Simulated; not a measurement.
# VCl2O (model structure): convergence and level of theory in optics

Aim: to see which settings the spectrum of VCl2O (model structure) depends on, and what each costs. The cell was made here by substitution or stacking, whether or not such a phase is known.

Main program and level: unnamed code; DFT, PBE+U, plane-wave PAW, default files, scalar-relativistic, independent-particle optical response without local fields.

Report form: the programs' logs are mostly left out.

### 1. The structure

The cell holds 4 atoms: 1 V, 2 Cl and 1 O. Cell: a = 4.779 Å, b = 3.408 Å, c = 30.379 Å, α = 90.0°, β = 90.0°, γ = 135.5°. All Br replaced by Cl in a single layer of VBr2O. Vacuum lies along c. The height across the vacuum is the one that the program set for its solve, not the one typed.

### 2. Relaxation

Spectra hang on bond lengths, so the cell is first brought to its minimum.

This step: DFT, PBE+U, plane-wave PAW, default files, scalar-relativistic, relaxation.

input.yaml

```yaml
crystal:
  lattice:
    - [4.779367, 0.0, 0.0]
    - [-2.43126861, 2.38868902, 0.0]
    - [0.0, 0.0, 19.53960154]
  atoms:
    - { symbol: V, position: [0.00022274, 0.50012596, 0.5], spin: 2.0 }
    - { symbol: Cl, position: [0.0, 0.0, 0.41581846] }
    - { symbol: Cl, position: [0.00044548, 0.00025193, 0.58418154] }
    - { symbol: O, position: [0.50022274, 0.00012596, 0.5] }
  periodic: [true, true, false]
magnetization:
  spin_polarized: true
kpoints:
  mp_grid: { grid: [8, 11, 1] }
scf:
  occupations: { method: fermi_dirac, width: 0.05 }
hamiltonian:
  xc: pbe
  pseudopotentials: { kind: paw }
  hubbard: [{ species: V, l: d, u_eff: 3.25 }]
output:
  forces: true
  stress: true
relax:
  f_tol: 0.02
  max_steps: 50
  cell: {}
```

Launch:

```
dft run input.yaml --threads 4 --pin off --max-ram 8192MiB --backend cpu --events-out ev --progress --plain --runs-dir out
```

The job ended after 84 s (4 threads of Intel Xeon 6975P-C (Granite Rapids), shared host; peak memory 1.4 GiB).

With the open boundary the program solves in a cell lengthened to 30.4 Å along the normal; volumes below are of that cell.

Step by step:

| step | energy less that of the first step (eV) | largest force component (eV/Å) | volume (Å³) |
| --- | --- | --- | --- |
| 1 | 0.0000 | 0.6791 | 346.83 |
| 2 | -0.5521 | 0.0837 | 368.08 |
| 3 | -0.6531 | 0.0322 | 382.25 |
| 4 | -0.6598 | 0.0384 | 385.47 |
| 5 | -0.6602 | 0.0043 | 384.91 |
| 6* | -0.6772 | 0.0043 | 384.91 |
| 7 | -0.6774 | 0.0009 | 386.61 |
| 8* | -0.6778 | 0.0009 | 386.61 |
| 8* | -0.6778 | 0.0009 | 386.61 |

Relaxation steps marked * repeat the geometry before them on a plane-wave basis chosen anew for their cell, so energy and pressure can jump there.

The run keeps the 2 symmetry operations that it works with, so distortions that break them were not tested.

| cell as run | before | after | change |
| --- | --- | --- | --- |
| a (Å) | 4.779 | 5.046 | +5.6 % |
| b (Å) | 3.408 | 3.528 | +3.5 % |
| γ (°) | 135.51 | 134.36 | -0.8 % |

The atoms that moved most (Å, along periodic axes as changes of fractional coordinates times the final cell, across vacuum about the mean position):

| atom | dx | dy | dz | length |
| --- | --- | --- | --- | --- |
| Cl2 | 0.001 | 0.000 | -0.016 | 0.016 |
| Cl3 | -0.001 | 0.000 | 0.016 | 0.016 |

The relaxed structure:

```xyz
4
Lattice="5.0447 0.1002 0.0000 -2.5162 2.4727 0.0000 0.0000 0.0000 30.3795" Properties=species:S:1:pos:R:3
V    -1.2573    1.2367    9.7698
Cl    0.0008    0.0003    8.1094
Cl    0.0008    0.0003   11.4302
O     2.5232    0.0504    9.7698
```

The relaxation ends with a largest force component of 8.5e-4 eV/Å.

### 3. Spectrum

With the density converged, the vertical transitions are summed over the zone.

This step: DFT, PBE+U, plane-wave PAW, default files, scalar-relativistic, independent-particle optical response without local fields.

input.yaml

```yaml
crystal:
  lattice:
    - [5.0447107702, 0.1002279413, 0.0]
    - [-2.5161561268, 2.4726759958, 0.0]
    - [0.0, 0.0, 18.32]
  atoms:
    - { symbol: V, position: [0.00022274, 0.5001259625, 0.5], spin: 2.0 }
    - { symbol: Cl, position: [0.0002227474, 0.0001257355, 0.4093658735] }
    - { symbol: Cl, position: [0.0002227326, 0.0001261895, 0.5906341265] }
    - { symbol: O, position: [0.50022274, 0.0001259625, 0.5] }
magnetization:
  spin_polarized: true
kpoints:
  mp_grid: { grid: [10, 10, 1] }
scf:
  occupations: { method: gaussian, width: 0.02 }
hamiltonian:
  xc: pbe
  pseudopotentials: { kind: paw }
  hubbard: [{ species: V, l: d, u_eff: 3.25 }]
output:
  optics:
    e_range: [0, 10]
    de: 0.05
    sigma: 0.1
    nscf_kmesh: { grid: [18, 18, 1] }
    bands: { spectra_wanted_up_to: 10 }
```

Run time: 2 min. Hardware: 4 threads; peak memory 4 GiB; 7.1 min of CPU time.

This step gave:

```
magnetization                                         : 1.0000 μB
absolute magnetization                                : 1.474 μB
site moments                                          : 0.8536, -0.03135, -0.03135, -0.1321 μB
static polarisability along x                         : 3.705 Å
onset (0.5 % absorbance, or the direct gap if higher) : 1.160 eV
strongest absorbance peak                             : 4.287 eV
peak absorbance                                       : 8.937 %
least direct gap on the mesh                          : 1.103 eV
bands summed                                          : 37
spectra valid up to                                   : 13.48 eV
program's estimate of the k-sum error in Im epsilon   : 0.08 %
electrons in the f-sum                                : 16.60
```

The absorbance of the free sheet has structure finer than the step of the table below, so its rows give means over 0.25 eV, whole bins alone (the curve runs from 0 to 10 eV). Peaks (eV: height): E ∥ x 1.950: 5.30, 2.950: 6.68, 4.300: 8.92, 4.750: 8.08, 5.850: 7.23, 6.300: 6.83, 9.400: 4.13; E ∥ y 1.950: 5.45, 2.950: 6.86, 4.300: 8.75, 4.750: 7.91, 5.850: 7.17, 6.300: 6.81, 9.400: 4.11.

Absorbance of the free sheet against photon energy; means over each step:

| photon energy (eV) | E ∥ x (%) | E ∥ y (%) |
| --- | --- | --- |
| 0.75 | 3.6e-5 | 3.4e-5 |
| 1.00 | 0.0780 | 0.0750 |
| 1.25 | 1.36 | 1.37 |
| 1.50 | 3.65 | 3.74 |
| 1.75 | 4.53 | 4.65 |
| 2.00 | 4.82 | 4.96 |
| 2.25 | 2.73 | 2.79 |
| 2.50 | 2.35 | 2.39 |
| 2.75 | 4.33 | 4.43 |
| 3.00 | 6.38 | 6.55 |
| 3.25 | 5.48 | 5.57 |
| 3.50 | 4.39 | 4.44 |
| 3.75 | 3.74 | 3.74 |
| 4.00 | 4.22 | 4.16 |
| 4.25 | 8.13 | 7.97 |
| 4.50 | 6.90 | 6.78 |
| 4.75 | 7.71 | 7.56 |
| 5.00 | 5.96 | 5.91 |
| 5.25 | 5.91 | 5.93 |
| 5.50 | 6.39 | 6.40 |
| 5.75 | 6.80 | 6.76 |
| 6.00 | 6.20 | 6.15 |
| 6.25 | 6.53 | 6.51 |
| 6.50 | 5.38 | 5.38 |
| 6.75 | 4.52 | 4.48 |
| 7.00 | 4.06 | 4.02 |
| 7.25 | 3.36 | 3.34 |
| 7.50 | 2.56 | 2.55 |
| 7.75 | 2.51 | 2.50 |
| 8.00 | 2.46 | 2.45 |
| 8.25 | 1.94 | 1.95 |
| 8.50 | 1.59 | 1.60 |
| 8.75 | 1.38 | 1.39 |
| 9.00 | 1.82 | 1.82 |
| 9.25 | 3.37 | 3.34 |
| 9.50 | 3.85 | 3.84 |
| 9.75 | 3.32 | 3.32 |

### 4. Sum at the mesh points, 18×18×1

Without k·p interpolation the sum runs over the mesh points alone, as most programs do it; it is cheaper and noisier.

input.yaml, as its differences from that of step 3:

```diff
@@ -26,2 +26,3 @@
     nscf_kmesh: { grid: [18, 18, 1] }
+    kdotp_interpolation: "off"
     bands: { spectra_wanted_up_to: 10 }
```

Run time: 62 s. Hardware: 4 threads; peak memory 4 GiB.

Read-outs, printed or worked out from the files:

```
static polarisability along x : 3.703 Å
spectra valid up to           : 13.56 eV
```

The sum runs over mesh points 0.14 Å⁻¹ apart with no interpolation, so peaks are partly noise of the mesh and static values carry its error.

The absorbance of the free sheet, E ∥ x has structure finer than the step of the table below, so its rows give means over 0.25 eV, whole bins alone (the curve runs from 0 to 10 eV). Peaks (eV: height): base run 1.950: 5.30, 2.950: 6.68, 4.300: 8.92, 4.750: 8.08, 5.850: 7.23, 6.300: 6.83, 9.400: 4.13; sum at the mesh points, 18×18×1 1.750: 5.47, 2.950: 6.61, 4.300: 8.96, 4.700: 8.29, 5.500: 7.37, 6.250: 7.68, 7.000: 5.64.

The runs together, line E ∥ x. Absorbance of the free sheet, E ∥ x against photon energy; means over each step:

| photon energy (eV) | base run (%) | sum at the mesh points, 18×18×1 (%) |
| --- | --- | --- |
| 0.75 | 3.6e-5 | 7.3e-5 |
| 1.00 | 0.0780 | 0.0788 |
| 1.25 | 1.36 | 1.40 |
| 1.50 | 3.65 | 3.40 |
| 1.75 | 4.53 | 4.87 |
| 2.00 | 4.82 | 4.69 |
| 2.25 | 2.73 | 2.68 |
| 2.50 | 2.35 | 2.35 |
| 2.75 | 4.33 | 4.36 |
| 3.00 | 6.38 | 6.37 |
| 3.25 | 5.48 | 5.48 |
| 3.50 | 4.39 | 4.34 |
| 3.75 | 3.74 | 3.74 |
| 4.00 | 4.22 | 4.26 |
| 4.25 | 8.13 | 8.13 |
| 4.50 | 6.90 | 6.82 |
| 4.75 | 7.71 | 7.81 |
| 5.00 | 5.96 | 5.87 |
| 5.25 | 5.91 | 5.89 |
| 5.50 | 6.39 | 6.63 |
| 5.75 | 6.80 | 6.46 |
| 6.00 | 6.20 | 6.14 |
| 6.25 | 6.53 | 7.08 |
| 6.50 | 5.38 | 5.15 |
| 6.75 | 4.52 | 3.71 |
| 7.00 | 4.06 | 5.20 |
| 7.25 | 3.36 | 3.01 |
| 7.50 | 2.56 | 2.08 |
| 7.75 | 2.51 | 2.84 |
| 8.00 | 2.46 | 2.63 |
| 8.25 | 1.94 | 1.71 |
| 8.50 | 1.59 | 1.49 |
| 8.75 | 1.38 | 1.59 |
| 9.00 | 1.82 | 1.83 |
| 9.25 | 3.37 | 3.15 |
| 9.50 | 3.85 | 4.04 |
| 9.75 | 3.32 | 3.31 |

The static polarisability stays at 3.70 Å and the least direct gap stays at 1.10 eV, in 52 % of the base run's time.

### 5. Uniaxial strain, x +6.0 %

How does the response follow a deformation of the cell?

input.yaml, the sections that differ from step 4:

```yaml
crystal:
  lattice:
    - [5.3473934164, 0.1002279413, 0.0]
    - [-2.6671254944, 2.4726759958, 0.0]
    - [0.0, 0.0, 18.32]
  atoms:
    - { symbol: V, position: [0.00022274, 0.5001259625, 0.5], spin: 2.0 }
    - { symbol: Cl, position: [0.0002227474, 0.0001257355, 0.4093658735] }
    - { symbol: Cl, position: [0.0002227326, 0.0001261895, 0.5906341265] }
    - { symbol: O, position: [0.50022274, 0.0001259625, 0.5] }
kpoints:
  mp_grid: { grid: [7, 10, 1] }
output:
  optics:
    e_range: [0, 10]
    de: 0.05
    sigma: 0.1
    nscf_kmesh: { grid: [14, 18, 1] }
    bands: { spectra_wanted_up_to: 10 }
# magnetization, scf, hamiltonian: as in step 4
```

It took 91 s on 4 threads; peak memory 4.4 GiB.

Numbers from this step:

* absolute magnetization: 1.637 μB
* site moments: 0.9366, -0.04447, -0.04447, -0.1807 μB
* static polarisability along x: 4.169 Å
* onset (0.5 % absorbance, or the direct gap if higher): 1.010 eV
* strongest absorbance peak: 4.502 eV
* peak absorbance: 9.893 %
* least direct gap on the mesh: 0.8690 eV
* spectra valid up to: 13.15 eV
* program's estimate of the k-sum error in Im epsilon: 0.09 %
* electrons in the f-sum: 16.49

The atoms keep their fractional positions in the strained cell; they aren't relaxed.

The absorbance of the free sheet, E ∥ x has structure finer than the step of the table below, so its rows give means over 0.25 eV, whole bins alone (the curve runs from 0 to 10 eV). Peaks (eV: height): base run 1.950: 5.30, 2.950: 6.68, 4.300: 8.92, 4.750: 8.08, 5.850: 7.23, 6.300: 6.83, 9.400: 4.13; uniaxial strain, x +6.0 % 1.700: 6.11, 2.950: 8.17, 3.950: 8.82, 4.500: 9.89, 5.450: 7.57.

The runs together, line E ∥ x. Absorbance of the free sheet, E ∥ x against photon energy; means over each step:

| photon energy (eV) | base run (%) | uniaxial strain, x +6.0 % (%) |
| --- | --- | --- |
| 0.50 | 0 | 0 |
| 0.75 | 3.6e-5 | 0.0338 |
| 1.00 | 0.0780 | 0.605 |
| 1.25 | 1.36 | 3.35 |
| 1.50 | 3.65 | 4.87 |
| 1.75 | 4.53 | 5.42 |
| 2.00 | 4.82 | 2.47 |
| 2.25 | 2.73 | 1.39 |
| 2.50 | 2.35 | 1.54 |
| 2.75 | 4.33 | 4.93 |
| 3.00 | 6.38 | 7.51 |
| 3.25 | 5.48 | 4.77 |
| 3.50 | 4.39 | 3.50 |
| 3.75 | 3.74 | 5.18 |
| 4.00 | 4.22 | 7.80 |
| 4.25 | 8.13 | 5.47 |
| 4.50 | 6.90 | 9.01 |
| 4.75 | 7.71 | 6.58 |
| 5.00 | 5.96 | 5.83 |
| 5.25 | 5.91 | 6.29 |
| 5.50 | 6.39 | 7.38 |
| 5.75 | 6.80 | 7.11 |
| 6.00 | 6.20 | 6.02 |
| 6.25 | 6.53 | 5.10 |
| 6.50 | 5.38 | 4.44 |
| 6.75 | 4.52 | 3.13 |
| 7.00 | 4.06 | 2.32 |
| 7.25 | 3.36 | 2.38 |
| 7.50 | 2.56 | 2.57 |
| 7.75 | 2.51 | 1.77 |
| 8.00 | 2.46 | 1.40 |
| 8.25 | 1.94 | 1.38 |
| 8.50 | 1.59 | 1.31 |
| 8.75 | 1.38 | 1.31 |
| 9.00 | 1.82 | 2.22 |
| 9.25 | 3.37 | 3.05 |
| 9.50 | 3.85 | 3.10 |
| 9.75 | 3.32 | 3.72 |

The static polarisability goes from 3.70 to 4.17 Å, the least direct gap goes from 1.10 to 0.869 eV, the onset goes from 1.16 to 1.01 eV and the strongest peak goes from 4.29 to 4.50 eV, in 76 % of the base run's time.

### 6. Another setting tried

In this try the input is made faulty on purpose, to show what that does.

input.yaml, as its differences from that of step 5:

```diff
@@ -2,4 +2,4 @@
   lattice:
-    - [5.3473934164, 0.1002279413, 0.0]
-    - [-2.6671254944, 2.4726759958, 0.0]
+    - [5.0447107702, 0.1002279413, 0.0]
+    - [-2.5161561268, 2.4726759958, 0.0]
     - [0.0, 0.0, 18.32]
@@ -13,5 +13,6 @@
 kpoints:
-  mp_grid: { grid: [7, 10, 1] }
+  mp_grid: { grid: [10, 10, 1] }
 scf:
   occupations: { method: gaussian, width: 0.02 }
+  max_iter: 60
 hamiltonian:
@@ -24,4 +25,4 @@
     de: 0.05
-    sigma: 0.1
-    nscf_kmesh: { grid: [14, 18, 1] }
+    sigma: "100 fs"
+    nscf_kmesh: { grid: [18, 18, 1] }
     bands: { spectra_wanted_up_to: 10 }
```

It took 0.02 s on 4 threads; peak memory 0.031 GiB.

The run ended with an error.

The program's message: “Error: YAML parse error: error: line 26 column 12: expected [energy], got [time] (`fs`)”

The change that led to it: output.optics.sigma = "100 fs".

The cure is to go back to the base run's input.

### 7. Spin-orbit coupling

Does spin-orbit coupling matter here? It needs spinor wave functions, so it costs several times more.

This step: DFT, PBE+U, plane-wave PAW, default files, with spin-orbit coupling, independent-particle optical response without local fields.

input.yaml

```yaml
crystal:
  lattice:
    - [5.0447107702, 0.1002279413, 0.0]
    - [-2.5161561268, 2.4726759958, 0.0]
    - [0.0, 0.0, 18.32]
  atoms:
    - { symbol: V, position: [0.00022274, 0.5001259625, 0.5], spin: 2.0, spin_axis: [0.0, 0.0, 1.0] }
    - { symbol: Cl, position: [0.0002227474, 0.0001257355, 0.4093658735] }
    - { symbol: Cl, position: [0.0002227326, 0.0001261895, 0.5906341265] }
    - { symbol: O, position: [0.50022274, 0.0001259625, 0.5] }
magnetization:
  noncollinear: true
  spin_orbit: true
kpoints:
  mp_grid: { grid: [10, 10, 1] }
scf:
  occupations: { method: gaussian, width: 0.02 }
hamiltonian:
  xc: pbe
  pseudopotentials: { kind: paw_fr }
  hubbard: [{ species: V, l: d, u_eff: 3.25 }]
output:
  optics:
    e_range: [0, 10]
    de: 0.05
    sigma: 0.1
    nscf_kmesh: { grid: [18, 18, 1] }
    bands: { spectra_wanted_up_to: 10 }
```

It took 13 min on 4 threads; peak memory 6 GiB; 46 min of CPU time.

This step gave:

* magnetization: 0.9993 μB
* absolute magnetization: 1.474 μB
* static polarisability along x: 3.706 Å
* onset (0.5 % absorbance, or the direct gap if higher): 1.153 eV
* strongest absorbance peak: 4.272 eV
* peak absorbance: 8.943 %
* least direct gap on the mesh: 1.101 eV
* bands summed: 71
* spectra valid up to: 12.78 eV
* program's estimate of the k-sum error in Im epsilon: 0.11 %
* electrons in the f-sum: 15.77

(Part 1 of 2 ends here.)

[Logs are printed without paths, hosts, clocks, repeated set-up lines and the standing remarks that a program may print on its own settings, such as how far it seeks lower states.]

[Hosts, paths, dates, database ids (printed as entryN), source tags and the programs' standing remarks are cut or masked in the printed files.]
